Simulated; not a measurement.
## TiNCl (layers cut from the bulk crystal): G0W0 under other settings

A base run on TiNCl (layers cut from the bulk crystal), then changed inputs.

Program: an electronic-structure code. Level of theory: G0W0 on PBEsol, plane waves, PAW; PAW set soft_1. Results are calculated unless marked as measured.

In doubt: GW ran without a cut-off Coulomb interaction for the vacuum (step 4), so the values of those runs are not to be relied on.

### 1. Set-up

The cell holds 6 atoms: 2 Cl, 2 Ti and 2 N. Cell: a = 3.213 Å, b = 3.902 Å, c = 33.500 Å, α = 90.0°, β = 90.0°, γ = 90.0°. It derives from TiNCl. Vacuum lies along c.

The structure was relaxed with PBEsol-D3(BJ). The runs that relaxed it are not among those shown. The Coulomb interaction is cut off across the vacuum.

### 2. The base run: 4×2×1 mesh, 232 empty bands, screening to 39 eV, PAW set soft_1 files

G0W0 replaces the xc potential by the self-energy, built once from these orbitals. Only a window of levels is corrected, while the sums run over the empty bands that the input names. This step takes PAW set soft_1 files.

The input, input.yaml:

```yaml
crystal:
  lattice:
    - [3.2132973075, 0.0, 0.0]
    - [0.0, 3.9022373204, 0.0]
    - [0.0, 0.0, 33.5]
  atoms:
    - { symbol: Cl, position: [0.0, 0.0, 0.4228414415] }
    - { symbol: Ti, position: [0.5, 0.0, 0.477159103] }
    - { symbol: "N", position: [0.5, 0.5, 0.4883901801] }
    - { symbol: "N", position: [0.0, 0.0, 0.5116098199] }
    - { symbol: Ti, position: [0.0, 0.5, 0.522840897] }
    - { symbol: Cl, position: [0.5, 0.5, 0.5771585585] }
  periodic: [true, true, false]
kpoints:
  mp_grid: { grid: [4, 2, 1] }
hamiltonian:
  xc: pbesol
  pseudopotentials: { kind: paw, paw: { folder: soft_1 }, xc_functional: pbe }
scf:
  occupations: { method: fixed }
gw:
  n_empty_bands: 232
  ecut_chi: 39.0
  qp_bands: [v2, c2]
  qp_kpoints: band_edges
  screening: { model: contour_deformation }
```

Launch:

```console
$ dft run input.yaml --threads 4 --pin off --max-ram 17510MiB --backend cpu --events-out ev --progress --plain --runs-dir out
```

Numbers of over 12 decimals in the logs are rounded to 6 here.

Log:

```text
Engine: dft, aarch64-unknown-linux-gnu
Pseudopotentials: kind: paw
Pseudopotential: Cl, paw, valence charge 7, recommended cutoff 420 eV (normal), soft_1/Cl.paw
Pseudopotential: Ti, paw, valence charge 12, recommended cutoff 420 eV (normal), soft_1/Ti.paw
Pseudopotential: N, paw, valence charge 5, recommended cutoff 420 eV (normal), soft_1/N.paw
Functional definition: PBEsol
  exchange = pbesol_x
  correlation = pbesol_c
Crystal: 6 atoms, lattice volume = 420.058 Å³
Basis set: ecut = 420 eV, 8329 PW (Γ)
Bands: 30, of which v1, the nominal top of the filled ones, is band 24 counted from 1 (23 counted from 0)
Symmetry: 8 space group operations
Space group: Pmmn (ITA 59), of the structure as read, at distance tolerance 7.5e-5 Å
k-points: 6 of 8
Non-local potential: Cl, projectors of the file, l = 0: 2, l = 1: 2, l = 2: 1
Non-local potential: Ti, projectors of the file, l = 0: 3, l = 1: 2, l = 2: 3, l = 3: 1
Non-local potential: N, projectors of the file, l = 0: 2, l = 1: 2, l = 2: 1
PAW form: soft (Blöchl's): semilocal exchange-correlation on the pseudo side does not see the compensation charge
PAW frozen core: Cl, regenerated for the run's functional, and the local potential with it (the file was generated under x = pbe(κ = 0.804, μ = 0.219515), c = pbe(β = 0.066725))
PAW frozen core: Ti, regenerated for the run's functional, and the local potential with it (the file was generated under x = pbe(κ = 0.804, μ = 0.219515), c = pbe(β = 0.066725))
PAW frozen core: N, regenerated for the run's functional, and the local potential with it (the file was generated under x = pbe(κ = 0.804, μ = 0.219515), c = pbe(β = 0.066725))
PAW one-centre angular grid: Cl, 110 points (default); XC on 64 Gauss nodes
PAW one-centre angular grid: Ti, 590 points (default); XC on 64 Gauss nodes
PAW one-centre angular grid: N, 110 points (default); XC on 64 Gauss nodes
Initial density: superposition of atomic densities (neutral atoms: chi_scale 0, normalization atom)
Initial wavefunctions: pseudopotential atomic-orbital guess
Functional: x = pbesol(κ = 0.804, μ = 0.123457), c = pbesol(β = 0.046)
SCF iter   1: F=—  HF=-7843.645199 eV  |F-HF|=—  |Δ(HF+E_count)|=         —  Δρ=7.52e-2  dr2=3.11e1  ethr=3.10e-3  ⟨swp⟩=8.3  Hψ=1039  notcnv=0  defer=20
preconditioner: auto → Resta (q_TF=auto, 1.901 Å⁻¹)  ε∞=2.1  [insulator: Δε(μ)=1.828 eV  Ē_g=9.717 eV  n_scr=42 (ndim 8)  ℏωp=10.2 eV  f_vac=0.749  ε∞_Penn≈2.1  vacuum switching on, ρ_ref=6.8e-3 e/Å³]
SCF iter   2: F=—  HF=-7840.659981 eV  |F-HF|=—  |Δ(HF+E_count)|=    2.99e0  Δρ=7.95e-2  dr2=2.85e1  ethr=3.10e-3  ⟨swp⟩=5.5  Hψ=617  notcnv=0  defer=22
SCF iter   3: F=—  HF=-7836.643556 eV  |F-HF|=—  |Δ(HF+E_count)|=    4.02e0  Δρ=1.90e-2  dr2=1.81e0  ethr=3.10e-3  ⟨swp⟩=4.2  Hψ=530  notcnv=0  defer=18
[...]
E_hartree    = 55484.776758
  E_xc         = -562.580182
  E_vxc        = -673.950467  (∫ρ·V_xc dr)
  E_paw        = -3561.032404  (= ΣΔE_a)
  E_vpaw       = -389.126325  (= ΣTr[D̂ρ^β])
  E_aug_tail   = 0.001859  (compensation charges beyond the density's cutoff)
  E_ewald      = 51834.602811
  E_core_change = 0.491831  (= ΣΔE_core)
  E_smearing   = -0.000000  (= −TS)
  E_closure    = -0.000000  (closes the sum)
  Σ components = -7836.271874   (vs F -7836.271874, Δ=0.00e0)
--- Band table (eV; the first three rows and the last of 6) ---
  k-point 0: bands = [... 20 lower, -8.6365, -8.1299, -7.2707, -6.4280, -5.8576, -4.6138, -4.2809, -4.1251, ... 2 higher]
  k-point 1: bands = [... 20 lower, -8.3635, -8.3635, -8.0116, -8.0116, -4.9386, -4.9386, -4.0555, -4.0555, ... 2 higher]
  k-point 2: bands = [... 20 lower, -8.5154, -8.0510, -8.0149, -7.8832, -4.6660, -4.2938, -4.2188, -4.1542, ... 2 higher]
  k-point 5: bands = [... 20 lower, -8.9569, -8.9569, -8.5398, -8.5398, -4.3222, -4.3222, -4.1654, -4.1654, ... 2 higher]
--- G₀W₀: contour deformation, 7 samples at zero and on the imaginary axis and 1 off it, 8 q-points, 232 empty bands' worth ---
  eigenvalues of the whole cell's RPA ε∞ on this k-mesh (on a slab, of 1 + 4πα/V) = 1.1747, 2.9030, 18.8773; static W/v taken at q = 0 is 0.345175
  gw.qp_kpoints: band_edges: 3 of 6 stored k-points solved, in 1 pass; an edge of the gap read off the rows below is read off those points alone
    valence top: of the k-points left out ik 2 came nearest to being solved in a further pass, in band 24 (counted from 1, as in the quasiparticle table): it holds the edge there only if its correction is more favourable than any solved in that band by at least 1.455 eV; those differ by 0.663 eV
    conduction bottom: of the k-points left out ik 3 came nearest to being solved in a further pass, in band 25 (counted from 1, as in the quasiparticle table): it holds the edge there only if its correction is more favourable than any solved in that band by at least 0.977 eV; those differ by 0.172 eV
  `?` marks the rows in doubt; gw_qp.tsv's column doubts and the gw_qp event give each row's grounds
    ik  band        ε_KS         Σx   Σc(E_QP)       V_xc       Z   E_QP_lin       E_QP  E_QP is
     0    23     -7.2707   -21.5214     3.2592   -18.4138  0.5951    -7.1233    -7.1190  root ?
     0    24     -6.4280   -21.7857     2.8339   -19.5505  0.5856    -5.8767    -5.8293  root ?
     0    25     -5.8576   -13.2020    -5.4377   -20.6810  0.5818    -4.4476    -3.8162  root ?
     0    26     -4.6138   -13.3622    -6.2509   -21.6587  0.5712    -3.1336    -2.5683  root ?
     1    23     -8.0116   -21.2099     3.3275   -17.8177  0.5789    -8.0770    -8.0762  root ?
     1    24     -8.0116   -21.2099     3.3275   -17.8177  0.5789    -8.0770    -8.0762  root ?
     1    25     -4.9386   -13.0808    -5.8645   -20.8738  0.5751    -3.5798    -3.0100  root ?
     1    26     -4.9386   -13.0808    -5.8645   -20.8738  0.5751    -3.5798    -3.0100  root ?
     4    23     -7.7481   -20.8641     3.3902   -17.8343  0.5847    -7.4072    -7.3877  root ?
     4    24     -7.7481   -20.8641     3.3902   -17.8343  0.5847    -7.4072    -7.3877  root ?
     4    25     -4.3538   -13.7703    -6.3910   -22.2620  0.5673    -2.8260    -2.2531  root ?
     4    26     -4.3538   -13.7703    -6.3910   -22.2620  0.5673    -2.8260    -2.2531  root ?
[key lines of the parts left out:]
SCF converged after 11 iterations
Free energy (F): -7836.271874 eV
Fermi energy:    -6.428035 eV
```

Wall time 56 s (4 threads of Arm Neoverse N1, shared host); peak memory 1.6 GiB.

Reading the cycles: dr2 is the Hartree energy of the density residual (eV), the measure of convergence; HF is the Harris–Foulkes estimate of the energy, which meets the free energy F at convergence.

Numbers from this step:

- bands summed: 256
- plane waves in the screening matrix: 231
- q-points in the mesh: 8
- G0W0 gap on the mesh: 2.013 eV
- k of the valence top: 0, 0, 0
- k of the conduction bottom: 0, 0, 0
- starting gap on the mesh: 0.5705 eV
- Z at the valence top: 0.5856
- Z at the conduction bottom: 0.5818
- least direct G0W0 gap on the computed points: 2.013 eV

The gap on the mesh goes from 0.57 eV to 2.01 eV, a correction of +1.44 eV. The program marks an edge row as in doubt. Between the two edge states, bare exchange in place of the xc potential would open the gap by 9.71 eV, and correlation takes back 8.27 eV.

### 3. Variant: taller cell

The cell differs from the one that the last finished run ended in (c 33.500 → 45.500 Å).

input.yaml, the sections that differ from step 2:

```yaml
crystal:
  lattice:
    - [3.2132973075, 0.0, 0.0]
    - [0.0, 3.9022373204, 0.0]
    - [0.0, 0.0, 45.5]
  atoms:
    - { symbol: Cl, position: [0.0, 0.0, 0.4431909514] }
    - { symbol: Ti, position: [0.5, 0.0, 0.4831830758] }
    - { symbol: "N", position: [0.5, 0.5, 0.4914521107] }
    - { symbol: "N", position: [0.0, 0.0, 0.5085478893] }
    - { symbol: Ti, position: [0.0, 0.5, 0.5168169242] }
    - { symbol: Cl, position: [0.5, 0.5, 0.5568090486] }
  periodic: [true, true, false]
gw:
  n_empty_bands: 315
  ecut_chi: 39.0
  qp_bands: [v2, c2]
  qp_kpoints: band_edges
  screening: { model: contour_deformation }
# kpoints, hamiltonian, scf: as in step 2
```

Log:

```text
[...]
Crystal: 6 atoms, lattice volume = 570.527 Å³
Basis set: ecut = 420 eV, 11287 PW (Γ)
Bands: 30, of which v1, the nominal top of the filled ones, is band 24 counted from 1 (23 counted from 0)
[... 1 set-up line as in the run before ...]
[...]
k-points: 6 of 8
[...]
SCF iter   1: F=—  HF=-7843.644121 eV  |F-HF|=—  |Δ(HF+E_count)|=         —  Δρ=6.45e-2  dr2=3.12e1  ethr=3.10e-3  ⟨swp⟩=7.8  Hψ=1009  notcnv=0  defer=21
[...]
SCF iter  12: F=-7836.271806 eV  HF=-7836.271806 eV  |F-HF|=8.37e-8  |Δ(HF+E_count)|=   1.28e-7  Δρ=4.11e-6  dr2=9.17e-8  ethr=2.08e-10  ⟨swp⟩=14.5  Hψ=1190  notcnv=0
SCF 1 converged in 12 iterations: F = -7836.271806 eV  dr2 = 9.17e-8
[...]
NSCF: frozen V_eff on 6 k-points
G₀W₀ screening: q 1/6
[... further progress lines ...]
SCF converged after 12 iterations
Free energy (F): -7836.271806 eV
[...]
Internal energy: -7836.271806 eV  (E = F + TS)
E sigma→0 (E₀):  -7836.271806 eV
Fermi energy:    -6.428210 eV
[...]
--- Band table (eV; the first three rows and the last of 6) ---
  k-point 0: bands = [... 20 lower, -8.6365, -8.1299, -7.2707, -6.4282, -5.8577, -4.6140, -4.2810, -4.1253, ... 2 higher]
  k-point 1: bands = [... 20 lower, -8.3635, -8.3635, -8.0115, -8.0115, -4.9387, -4.9387, -4.0557, -4.0557, ... 2 higher]
  k-point 2: bands = [... 20 lower, -8.5153, -8.0511, -8.0149, -7.8833, -4.6661, -4.2939, -4.2190, -4.1543, ... 2 higher]
  k-point 5: bands = [... 20 lower, -8.9570, -8.9570, -8.5398, -8.5398, -4.3223, -4.3223, -4.1656, -4.1656, ... 2 higher]
[...]
bands read: the sum over 339 bands ends inside a degenerate multiplet in 4 slots, whose members it reads at an even weight; the widest, k=1: bands 339 to 340 (counted from 1) at 1/2 each
[...]
0    23     -7.2707   -21.5213     3.2554   -18.4137  0.5951    -7.1271    -7.1230  root ?
     0    24     -6.4282   -21.7857     2.8279   -19.5505  0.5856    -5.8821    -5.8355  root ?
     0    25     -5.8577   -13.2021    -5.4430   -20.6812  0.5818    -4.4541    -3.8216  root ?
     0    26     -4.6140   -13.3624    -6.2545   -21.6589  0.5712    -3.1369    -2.5719  root ?
     1    23     -8.0115   -21.2098     3.3246   -17.8177  0.5789    -8.0798    -8.0790  root ?
     1    24     -8.0115   -21.2098     3.3246   -17.8177  0.5789    -8.0798    -8.0790  root ?
     1    25     -4.9387   -13.0809    -5.8678   -20.8740  0.5751    -3.5834    -3.0134  root ?
     1    26     -4.9387   -13.0809    -5.8678   -20.8740  0.5751    -3.5834    -3.0134  root ?
     4    23     -7.7483   -20.8642     3.3857   -17.8343  0.5847    -7.4115    -7.3924  root ?
     4    24     -7.7483   -20.8642     3.3857   -17.8343  0.5847    -7.4115    -7.3924  root ?
     4    25     -4.3540   -13.7704    -6.3939   -22.2621  0.5674    -2.8302    -2.2562  root ?
     4    26     -4.3540   -13.7704    -6.3939   -22.2621  0.5674    -2.8302    -2.2562  root ?
```

Elapsed: 1.9 min, on 4 threads; peak memory 2.6 GiB.

The G0W0 gap on the mesh is 2.014 eV.

Against the base:

```
        setting  base  variant
    empty bands   232      315
cell height (Å)  33.5     45.5
```

```
                                    quantity  variant   base
                    starting gap on the mesh    0.570  0.570
                        G0W0 gap on the mesh    2.014  2.013
least direct G0W0 gap on the computed points    2.014  2.013
                        Z at the valence top    0.586  0.586
                  Z at the conduction bottom    0.582  0.582
```

### 4. Variant: repeated sheets, Coulomb interaction not cut

The cell differs from the one that the last finished run ended in (c 45.500 → 17.200 Å).

input.yaml, the sections that differ from step 3:

```yaml
crystal:
  lattice:
    - [3.2132973075, 0.0, 0.0]
    - [0.0, 3.9022373204, 0.0]
    - [0.0, 0.0, 17.2]
  atoms:
    - { symbol: Cl, position: [0.0, 0.0, 0.3497202495] }
    - { symbol: Ti, position: [0.5, 0.0, 0.4555133691] }
    - { symbol: "N", position: [0.5, 0.5, 0.4773878509] }
    - { symbol: "N", position: [0.0, 0.0, 0.5226121491] }
    - { symbol: Ti, position: [0.0, 0.5, 0.5444866309] }
    - { symbol: Cl, position: [0.5, 0.5, 0.6502797505] }
  periodic: [true, true, true]
gw:
  n_empty_bands: 119
  ecut_chi: 39.0
  qp_bands: [v2, c2]
  qp_kpoints: band_edges
  screening: { model: contour_deformation }
# kpoints, hamiltonian, scf: as in step 3
```

Log:

```text
[...]
Crystal: 6 atoms, lattice volume = 215.672 Å³
Basis set: ecut = 420 eV, 4279 PW (Γ)
Bands: 30, of which v1, the nominal top of the filled ones, is band 24 counted from 1 (23 counted from 0)
[... 1 set-up line as in the run before ...]
[...]
k-points: 6 of 8
[...]
SCF iter   1: F=—  HF=-7843.650068 eV  |F-HF|=—  |Δ(HF+E_count)|=         —  Δρ=1.05e-1  dr2=3.11e1  ethr=3.10e-3  ⟨swp⟩=6.5  Hψ=808  notcnv=0  defer=15
[...]
SCF iter  11: F=-7836.271870 eV  HF=-7836.271870 eV  |F-HF|=5.38e-10  |Δ(HF+E_count)|=   2.33e-8  Δρ=9.92e-7  dr2=2.18e-9  ethr=2.08e-10  ⟨swp⟩=12.2  Hψ=776  notcnv=0
SCF 1 converged in 11 iterations: F = -7836.271870 eV  dr2 = 2.18e-9
[...]
G₀W₀ screening: q 1/6
[... further progress lines ...]
SCF converged after 11 iterations
Free energy (F): -7836.271870 eV
[...]
Internal energy: -7836.271870 eV  (E = F + TS)
E sigma→0 (E₀):  -7836.271870 eV
Fermi energy:    -0.455075 eV
[...]
--- Band table (eV; the first three rows and the last of 6) ---
  k-point 0: bands = [... 20 lower, -2.6636, -2.1570, -1.2978, -0.4551, 0.1154, 1.3591, 1.6921, 1.8478, ... 2 higher]
  k-point 1: bands = [... 20 lower, -2.3906, -2.3906, -2.0386, -2.0386, 1.0344, 1.0344, 1.9174, 1.9174, ... 2 higher]
  k-point 2: bands = [... 20 lower, -2.5425, -2.0781, -2.0419, -1.9103, 1.3070, 1.6792, 1.7541, 1.8188, ... 2 higher]
  k-point 5: bands = [... 20 lower, -2.9839, -2.9839, -2.5669, -2.5669, 1.6508, 1.6508, 1.8075, 1.8075, ... 2 higher]
[...]
0    23     -1.2978   -21.6169     3.3722   -18.4137  0.6117    -1.1332    -1.1287  root
     0    24     -0.4551   -21.8026     2.9410   -19.5504  0.6019     0.1812     0.2337  root
     0    25      0.1154   -13.2027    -5.4819   -20.6811  0.5978     1.5727     2.1119  root ?
     0    26      1.3591   -13.3342    -6.3068   -21.6588  0.5866     2.9003     3.3770  root ?
     1    23     -2.0386   -21.2848     3.4160   -17.8178  0.5950    -2.0902    -2.0898  root ?
     1    24     -2.0386   -21.2848     3.4160   -17.8178  0.5950    -2.0902    -2.0898  root ?
     1    25      1.0344   -13.0212    -5.9379   -20.8739  0.5907     2.4684     2.9491  root ?
     1    26      1.0344   -13.0212    -5.9379   -20.8739  0.5907     2.4684     2.9491  root ?
     4    23     -1.7752   -20.9088     3.4957   -17.8343  0.6012    -1.3763    -1.3540  root
     4    24     -1.7752   -20.9088     3.4957   -17.8343  0.6012    -1.3763    -1.3540  root
     4    25      1.6192   -13.7529    -6.4419   -22.2620  0.5823     3.2036     3.6864  root ?
     4    26      1.6192   -13.7529    -6.4419   -22.2620  0.5823     3.2036     3.6864  root ?
```

Run time: 16 s. Hardware: 4 threads; peak memory 0.68 GiB; 56 s of CPU time.

Against the base:

```
        setting               base  variant
    empty bands                232      119
cell height (Å)               33.5     17.2
Coulomb cut-off  across the vacuum     none
```

```
                                    quantity  variant   base
                    starting gap on the mesh    0.570  0.570
                        G0W0 gap on the mesh    1.878  2.013
least direct G0W0 gap on the computed points    1.878  2.013
                        Z at the valence top    0.602  0.586
                  Z at the conduction bottom    0.598  0.582
```

### 5. Outcome

```yaml
base: 2.01 eV, 56 s
taller_cell: 2.01 eV, 1.9 min
repeated_sheets_coulomb_interaction_not_cut: 1.88 eV, 16 s
```

**Reading.** Taller cell: the gap moves by +0.001 eV and the time by a factor of 2.0. The variant differs from the base in empty bands and cell height together, so the change can't be laid to one of them. Repeated sheets, Coulomb interaction not cut: the gap moves by −0.13 eV and the time by a factor of 0.28; such settings are too crude to quote. The variant differs from the base in empty bands, cell height and Coulomb cut-off together, so the change can't be laid to one of them. All runs here use a coarse mesh and modest cutoffs; they test settings and are not final values. Mesh or cutoff lie under what a gap needs, so these runs test behaviour and cost; their gaps are not to be quoted. The mesh in the plane is coarse for a sheet; gap and any exciton binding can still move on denser ones. The program marks a band-edge row as in doubt, so the gap is less sure than its digits.

[Paths, hosts, dates, memory and timing lines, banners, echoed tables and standing remarks are left out of the program output.]

[Logs are printed without paths, hosts, clocks, repeated set-up lines and the standing remarks that a program may print on its own settings, such as how far it seeks lower states.]

[Runs of the session that timed out or met a known fault of the program may be left out.]

[Cells called generated may have been cut or substituted from an entry of the Crystallography Open Database or the Materials Project.]

[Hosts, paths, dates, database ids (printed as entryN), source tags and the programs' standing remarks are cut or masked in the printed files.]
